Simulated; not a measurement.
Consider GdTl, space group Pm-3m.

```xyz
4
Lattice="3.8136 0.0000 0.0000 0.0000 7.6271 0.0000 0.0000 3.8136 3.8136" Properties=species:S:1:pos:R:3 pbc="T T T"
Gd    0.0000    0.0000    0.0000
Gd    0.0000    3.8136    0.0000
Tl    1.9068    1.9068    1.9068
Tl    1.9068    5.7203    1.9068
```

Level of theory: LDA with U = 4.8 eV on Gd f; plane-wave spin-polarised DFT, collinear, default PAW files, self-consistent single point. Settings: cutoff 420 eV, 10×5×10 k-mesh, Fermi-Dirac occupations, smearing width 0.1 eV, initial order antiferro q=(0,1/2,1/2) +-, supercell matrix ([1, 0, 0], [0, 2, 0], [0, 1, 1]), start orbitals atoms, starting moments 7 -7 0 0 μB. Functional: LDA with U = 4.8 eV on Gd f. The cell is a computed entry of a database, at its computed volume; whether it is the phase that this substance takes at low temperature was not checked, so the results belong to this structure alone. The 4f shell is half filled, so it carries no orbital moment to first order.

In doubt: warnings of the run leave room for a lower electronic state, so energies may not be the lowest and differences between runs may mislead.

**Question.** Predict the site moment.

By Hund's rule a half-filled 4f shell holds seven parallel spins, so Gd carries about 7 μB. Opposed moments of equal size cancel, so the cell has no net moment. Symmetry leaves 2 kinds of site among the 4 atoms, and equivalent atoms carry values of equal size. Of the site moment by atom, the largest in size is 7.21 μB, on Gd1.

Site moment by atom:

| atom | site moment (μB) |
| --- | --- |
| Gd1 | 7.21 |
| Gd2 | -7.21 |
| Tl3 | 0.00 |
| Tl4 | 0.00 |

Measured cost: 21 s on 2 threads of Arm Neoverse V1, shared host (SCF, LDA+U, spin-polarised, GdTl, 4 atoms, k-mesh 10×5×10, cutoff 420 eV).

[Logs and program files are shortened in this print: banners, set-up blocks, solver, clock and traceback lines can be left out without a mark of their own.]

[Logs are printed without paths, hosts, clocks, repeated set-up lines and the standing remarks that a program may print on its own settings, such as how far it seeks lower states.]

[Hosts, paths, dates, database ids (printed as entryN), source tags and the programs' standing remarks are cut or masked in the printed files.]

[Where a cell is said to come from a database of computed structures, the database is the Materials Project.]
